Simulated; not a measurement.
# CeAlAu: unfolded bands, part 2 of 2

Aim: the bands of CeAlAu unfolded onto the small cell's zone, to see what the superstructure does to them. Spin–orbit coupling is left out of the bands unless a step names it.

DFT, LDA+U, plane-wave PAW, default files, scalar-relativistic.

So far: The structure; Unfolding onto the small cell.

In doubt: a part-filled 4f shell, where there is one, can sit in one of many states, so energies may not be the lowest and differences between runs may mislead; derivatives with an open 4f shell can jump between states, which bears on forces and vibrations.

### 2. Unfolding onto the small cell (continued)

Peaks of A(k,E) at the labelled points: for each region the eleven nearest the zero at most, each over 6 % of that point's highest, and the highest may be left out; weight and spread sum the levels within three half widths or 0.3 eV, so near peaks share levels. Peaks of the spectral function, the first 40 of 52 rows:

```csv
point,weight on,E (eV),A (1/eV),weight near the peak,rms spread of levels (eV)
Γ,total,-6.52,0.871,0.282,0.04
Γ,total,-5.68,4.199,6.047,0.243
Γ,total,-5.16,7.397,8.975,0.381
Γ,total,-4.62,4.718,5.147,0.255
Γ,total,-3.94,1.91,0.848,0.088
Γ,total,-2.34,1.795,1.002,0.028
Γ,total,-0.74,5.533,3.48,0.043
Γ,total,0.26,2.629,1.724,0.101
Γ,total,1.8,4.744,4.715,0.251
M,total,-6.72,1.424,2.004,0.255
M,total,-6.18,2.882,2.004,0.255
M,total,-4.86,9.678,9.702,0.243
M,total,-4.2,4.849,5.489,0.266
M,total,-2.16,1.809,1.281,0.188
M,total,-1.02,0.639,0.197,0.055
M,total,0.2,5.215,3.678,0.099
M,total,1.04,3.18,1.811,0.055
K,total,-6.24,3.79,2.133,0.018
K,total,-5.22,7.113,6.659,0.171
K,total,-4.94,7.626,7.828,0.236
K,total,-4.34,5.003,5.654,0.266
K,total,-3.32,3.87,2.977,0.276
K,total,-2.7,3.511,2.846,0.249
K,total,-2.22,2.089,2.846,0.249
K,total,-0.6,0.571,0.348,0.244
K,total,1.94,7.751,8.588,0.268
A,total,-6.54,3.049,1.718,0.04
A,total,-5.68,4.902,6.953,0.247
A,total,-5.18,7.903,9.025,0.369
A,total,-4.62,4.075,4.853,0.252
A,total,-3.92,2.76,2.152,0.25
A,total,-3.36,3.406,3.126,0.272
A,total,-2.34,1.843,0.998,0.028
A,total,-0.74,1.016,0.52,0.043
A,total,1.32,5.977,6.705,0.237
A,total,1.82,9.555,8.759,0.218
L,total,-6.74,2.558,1.996,0.255
L,total,-6.18,1.573,1.996,0.255
L,total,-4.9,8.631,8.298,0.201
L,total,-4.2,3.818,4.511,0.263
```

The DOS has structure finer than the step of the table below, so its rows give means over 0.5 eV, whole bins alone (the curve runs from -19.4 to 1.98 eV). Peaks (eV: height): total -17.52: 24.2, -17.12: 20.7, -5.03: 33.9, -4.33: 14.7; Au 5d -5.03: 30.4, -4.33: 9.35; Ce 5d -5.03: 1.34, -4.33: 1.41, 0.17: 3.68, 0.57: 2.93; Al 3p -5.42: 1.71, -1.32: 1.73, -0.23: 2.39, 0.57: 1.13; Ce 4f -2.23: 10.8.

* holds the states left over by the projection beside any projected weight of its own, shared among the starred shells. The DOS by E, zero at the Fermi level; means over each step; 7 of 11 lines; values in states/eV/cell:

```csv
E (eV),total,Au 5d,Ce 5d,Al 3p,Ce 4f,Al 3s,Au 6s
-18.5,0,0,0,0,0,0,0
-18.0,1.44,0.00636,0.00549,0.0412,2.7e-4,0.0132,0.0152
-17.5,14.5,0.0595,0.0474,0.280,8.0e-4,0.0766,0.0863
-17.0,8.02,0.0400,0.0212,0.114,7.7e-4,0.0148,0.0150
-16.5,0,0,0,0,0,0,0
-16.0,0,0,0,0,0,0,0
-15.5,0,0,0,0,0,0,0
-15.0,0,0,0,0,0,0,0
-14.5,0,0,0,0,0,0,0
-14.0,0,0,0,0,0,0,0
-13.5,0,0,0,0,0,0,0
-13.0,0,0,0,0,0,0,0
-12.5,0,0,0,0,0,0,0
-12.0,0,0,0,0,0,0,0
-11.5,0,0,0,0,0,0,0
-11.0,0,0,0,0,0,0,0
-10.5,0,0,0,0,0,0,0
-10.0,0,0,0,0,0,0,0
-9.5,0,0,0,0,0,0,0
-9.0,0,0,0,0,0,0,0
-8.5,0,0,0,0,0,0,0
-8.0,0.175,0.00742,7.0e-4,0.00456,3.4e-5,0.0405,0.0471
-7.5,0.599,0.0414,0.00953,0.0321,4.1e-4,0.150,0.156
-7.0,2.08,0.466,0.209,0.0903,0.00473,0.575,0.401
-6.5,4.60,1.73,0.672,0.133,0.0111,1.32,0.466
-6.0,0.550,0.259,0.0480,0.0145,0.00175,0.170,0.0347
-5.5,8.49,6.20,0.551,0.924,0.0151,0.0604,0.480
-5.0,21.2,18.8,0.847,0.790,0.0458,0.0257,0.343
-4.5,9.25,7.41,0.481,0.278,0.0299,0.0703,0.751
-4.0,1.36,0.769,0.150,0.0809,0.00590,0.0698,0.227
-3.5,1.99,0.606,0.463,0.182,0.00899,0.459,0.0954
-3.0,2.22,0.511,0.536,0.269,0.0497,0.554,0.117
-2.5,3.39,0.249,0.482,0.353,1.66,0.326,0.113
-2.0,3.43,0.115,0.382,0.337,2.20,0.140,0.0867
-1.5,2.41,0.171,0.798,0.913,0.0588,0.126,0.0574
-1.0,3.80,0.216,1.45,1.52,0.0593,0.126,0.0631
-0.5,3.81,0.199,1.52,1.58,0.0729,0.0938,0.0596
0.0,5.49,0.323,2.62,1.88,0.107,0.0489,0.0419
0.5,4.08,0.325,2.50,0.868,0.0980,0.0269,0.0166
1.0,2.85,0.174,1.81,0.506,0.107,0.0123,0.0150
1.5,2.19,0.111,1.43,0.260,0.137,0.0156,0.0284
```

This run's widths, added to any smearing of the DOS itself: Gaussian 0.15 eV, Lorentzian 0.05 eV plus 0.08 an eV of depth. Table of intensity by binding energy, zero at the Fermi level; values in % of the maximum within 13 eV:

```csv
binding energy (eV),21.2 eV,100 eV,1486.7 eV,5414.7 eV,9251.7 eV
-1,0.619,0.520,0.428,0.403,0.425
0,20.9,5.43,4.72,3.13,2.97
1,24.9,7.60,6.16,4.30,4.31
2,11.0,35.6,7.94,3.57,3.58
3,14.5,11.4,8.53,7.56,7.84
4,19.6,17.9,17.7,17.7,18.3
5,99.0,99.0,99.0,99.0,99.0
6,16.7,15.2,15.2,15.1,15.4
7,9.96,7.81,7.86,7.94,8.76
8,2.07,1.90,2.02,2.13,2.42
9,0.916,0.873,1.04,1.11,1.24
10,0.544,0.547,0.774,0.863,0.994
11,0.366,0.396,0.712,0.831,0.992
12,-,0.323,0.776,0.945,1.16
13,-,0.301,0.988,1.24,1.56
14,-,0.333,1.48,1.91,2.44
15,-,0.479,2.74,3.57,4.60
16,-,1.04,6.98,9.17,11.9
17,-,3.29,23.6,31.1,40.3
18,-,2.53,18.0,23.7,30.7
19,-,0.783,5.32,6.99,9.05
```

Maxima picked by a test of local sharpness, so broad peaks and shoulders can be missing; peaks within 0.45 eV of a curve's cut are left out. Valence peaks, by row:

```csv
photon energy (eV),binding energy (eV),height (% of the maximum within 13 eV),main shell,its share (%)
21.2,6.5,18.18,Au 5d,57.74
21.2,5,100,Au 5d,89.01
21.2,3.35,16.12,Ce 5d,49.36
21.2,2.25,15.17,Ce 5d,49.55
21.2,0.6,26.49,Ce 5d,90.85
21.2,0.15,31.85,Ce 5d,90.43
100,4.95,100,Au 5d,97.54
100,2.2,80.15,Ce 4f,95.08
100,0.2,8.771,Al 3p,36.69
1487,17.35,27.88,Ce 5p,98.8
1487,4.95,100,Au 5d,97.72
1487,2.2,14.6,Ce 4f,71.24
1487,0.15,7.142,Ce 5d,54.59
5415,17.35,36.71,Ce 5p,99.08
5415,4.95,100,Au 5d,98.1
5415,0.15,4.675,Au 5d,51.27
9252,17.35,47.59,Ce 5p,99.18
9252,6.4,14.78,Au 5d,80.16
9252,5,100,Au 5d,97.22
9252,0.15,4.445,Au 5d,53.49
```

The intensity has structure finer than the step of the table below, so its rows give means over 1 eV, whole bins alone (the curve runs from -19.4 to 1.38 eV). Peaks (eV: height): Au L-beta5 -4.9: 100.0; Al K-beta -5.2: 42.7, -0.5: 99.8; Al K-beta, E along x -5.3: 50.6, -0.7: 104; Al K-beta, E along y -5.3: 50.6, -0.7: 104; Al K-beta, E along z -5.0: 30.3, -0.3: 98.5.

Shapes are the site's partial DOS without matrix elements, which overweights lines from ligand s bands. Table of intensity by emission energy less the core level's binding energy, zero at the Fermi level; means over each step; values in % of the unpolarised maximum:

```csv
emission energy less the core level's binding energy (eV),Au L-beta5,Al K-beta,"Al K-beta, E along x","Al K-beta, E along y","Al K-beta, E along z","Al L2,3"
-18,5.26,4.28,4.32,4.32,4.20,2.20
-17,6.09,4.64,4.52,4.52,4.89,2.24
-16,7.11,2.08,2.03,2.03,2.18,0.855
-15,8.41,1.00,1.01,1.01,0.987,0.480
-14,10.1,0.686,0.716,0.716,0.620,0.421
-13,12.5,0.598,0.646,0.646,0.497,0.467
-12,15.7,0.619,0.688,0.688,0.475,0.598
-11,20.4,0.728,0.828,0.828,0.522,0.863
-10,27.1,0.968,1.12,1.12,0.652,1.45
-9,37.1,1.51,1.79,1.79,0.961,3.25
-8,51.5,3.27,3.93,3.93,1.95,14.3
-7,70.5,8.23,10.3,10.3,4.09,68.8
-6,89.9,21.1,26.9,26.9,9.52,52.0
-5,99.1,37.0,42.2,42.2,26.5,12.6
-4,91.1,20.0,23.3,23.3,13.4,24.4
-3,72.4,22.9,26.4,26.4,15.8,58.4
-2,53.8,40.0,42.8,42.8,34.3,26.0
-1,39.5,88.5,96.1,96.1,71.9,17.3
0,29.2,65.6,59.7,59.7,69.1,6.21
```

Sums over each group's atoms; left-over states aren't shared out by site. Site centres, by row:

```csv
group,element,shell,occupied states,centre of occupied part (eV),centre up to the window's top (eV)
Au1,Au,6s,1.82,-5.363,-5.182
Au1,Au,5d,19,-4.935,-4.81
Ce3,Ce,6s,1.11,-4.617,-4.179
Ce3,Ce,5p,11.55,-17.38,-17.38
Ce3,Ce,5d,4.86,-2.686,-1.048
Ce3,Ce,4f,2.141,-2.248,-1.81
Al5,Al,3s,2.221,-5.106,-4.969
Al5,Al,3p,4.517,-2.957,-2.174
```

Window up to 2.0 eV. Shell moments, by row:

```csv
element,shell,occupied states an atom,centre of occupied part (eV),rms width of occupied part (eV),centre up to the window's top (eV),rms width up to the window's top (eV)
Au,6s,0.9098,-5.363,2.773,-5.182,2.938
Au,6p*,0.1167,-1.93,2.325,-0.6348,2.239
Au,5d,9.499,-4.935,1.089,-4.81,1.365
Ce,6s,0.555,-4.617,2.99,-4.179,3.247
Ce,5p,5.774,-17.38,0.229,-17.38,0.229
Ce,6p*,0.2667,-3.3,2.406,-2.08,2.775
Ce,5d,2.43,-2.686,2.511,-1.048,2.591
Ce,4f,1.071,-2.248,0.7032,-1.81,1.357
Al,3s,1.11,-5.106,2.839,-4.969,2.952
Al,3p,2.259,-2.957,3.824,-2.174,3.7
```

Recipe: projected DOS times atomic cross section and asymmetry factor (linear light, 0° from the polarisation), occupied states only, Fermi edge at 300 K, a Lorentzian width of 0.05 eV growing by 0.08 eV per eV of binding energy, and a resolution of 0.15 eV. Curves are cut 10 eV under the photon energy, above any shell that the free atom's threshold puts out of reach, or at the lower edge of the window: 11.2 eV at 21.2 eV, 19.4 eV at 100 eV, 19.4 eV at 1486.7 eV, 19.4 eV at 5414.7 eV and 19.4 eV at 9251.7 eV. A star in tables and legends marks shells that hold the states left over by the projection (0.7 % of the filled ones), a stand-in for orbitals that the files don't project on. Matrix elements of the solid and inelastic losses aren't modelled, nor non-dipole terms, which matter above 3 keV.

How the area divides among the shells (%):

```csv
shell,21.2 eV,100 eV,1486.7 eV,5414.7 eV,9251.7 eV
Au 6s,0.3,0.3,0.8,1.7,2.9
Au 5d,60.6,67.4,61.4,58.5,51.9
Ce 5p,0.0,3.9,28.7,36.0,41.8
Ce 5d,35.9,0.8,4.5,1.9,1.3
Ce 4f,1.4,21.5,2.7,0.2,0.1
Al 3s,1.2,2.5,1.3,0.9,0.9
Al 3p,0.3,3.3,0.2,0.0,0.0
```

Cross sections used, in Mb an electron:

```csv
shell,21.2 eV,100 eV,1486.7 eV,5414.7 eV,9251.7 eV
Au 6s,0.081,0.0087,2.8e-4,3.0e-5,1.1e-5
Au 5d,3.0,0.18,0.0024,1.2e-4,2.6e-5
Ce 5p,-,0.055,0.0016,1.1e-4,3.0e-5
Ce 5d,3.6,0.012,6.8e-4,1.8e-5,2.9e-6
Ce 4f,0.19,0.99,0.0011,6.0e-6,5.5e-7
Al 3s,0.15,0.053,3.5e-4,1.3e-5,2.9e-6
Al 3p,0.070,0.040,4.0e-5,4.4e-7,5.9e-8
```

States with weight above 0.08 nearest the zero at Γ of the zone, within the window kept, -8.2 to 2.3 eV (levels that the program groups as degenerate share a row):

```csv
E (eV),"weight, total",spin
-0.78,1.75,up
-0.69,1.73,down
0.17,0.86,up
0.37,0.86,down
1.21,0.47,up
1.33,0.48,down
1.60,0.86,down
1.73,0.65,up
1.73,0.18,up
1.82,0.65,up
```

States with weight above 0.08 nearest the zero at A of the zone, within the window kept, -8.2 to 2.3 eV (levels that the program groups as degenerate share a row):

```csv
E (eV),"weight, total",spin
-0.78,0.25,up
-0.69,0.27,down
0.17,0.14,up
0.37,0.14,down
1.21,1.53,up
1.33,1.52,down
1.60,0.14,down
1.73,1.35,up
1.73,1.82,up
1.82,0.35,up
```

At the Fermi level the DOS is 5.61 states/eV a cell, and on the broadened curves Ce 5d holds 46 % of the total there.

### 3. What came out

```
least gap of the main run, on its meshes and path                                                       : under 0.05 eV or none
weight of the stored levels near the edges (6 eV each way at most) held by levels of under half a state : 22 %, in 10.2 levels a point
strongest listed peak within 13 eV of the zero, at 1486.7 eV                                            : 5.0 eV binding, mostly Au 5d
strongest listed peak within 13 eV of the zero, at 21.2 eV                                              : 5.0 eV binding, mostly Au 5d
Au 5d centre of the filled part                                                                         : -4.93 eV (9.5 states an atom)
```

What this shows: In CeAlAu, 41 % of the unfolded weight of the stored levels near the edges (6 eV each way at most) lies in levels of weight 0.8 or more, which follow one band of the small cell, and 22 % in levels under 0.5 (counting the strongest levels, 40 or so a point); close or degenerate levels can share a band's weight without a visible splitting, and the cell has no clear gap on its mesh. At 21.2 eV the valence spectrum has its highest listed peaks within 10.8 eV at 0.1 eV (Ce 5d), 0.6 eV (Ce 5d) and 5.0 eV (Au 5d). At 1486.7 eV the valence spectrum has its highest listed peak within 13 eV at 5.0 eV (Au 5d). The shell named is the one with most of the intensity, cross sections included, not always the one with most states there. The state is magnetic, reached from one typed start; no other magnetic start was tried. The structure comes from a computed Materials Project entry, not from a measurement. Band theory can't give the multiplets or the screened and unscreened peaks that open f shells show in photoemission, so the f part is a rough guide. Spin–orbit coupling is left out, which matters for the heavy atoms here. The small cell is a construct: the lattice that results if the sites told apart by the superstructure are taken as alike. No such crystal need exist. Point labels of the unfolded spectra are those of the small cell's ideal zone; band tables of other cells use their own zones, and a strained cell shifts the points a little. In an ordered cell, fractional weights come from the new period, which folds the small cell's bands onto each other and mixes them.

The run (SCF, states at listed k-points, bands and DOS, LDA+U, spin-polarised, CeAlAu, 6 atoms, k-mesh 12×12×6, cutoff 420 eV, dense mesh 12×12×6) took 69 s on 4 threads of Intel Xeon Platinum 8559C (Emerald Rapids), shared host.

[Logs are printed without paths, hosts, clocks, repeated set-up lines and the standing remarks that a program may print on its own settings, such as how far it seeks lower states.]

[Hosts, paths, dates, database ids (printed as entryN), source tags and the programs' standing remarks are cut or masked in the printed files.]

[Maps of the electrostatic potential energy from the program leave out the sawtooth potential of an applied field or a dipole correction, so their vacuum need not be flat; work functions include it.]
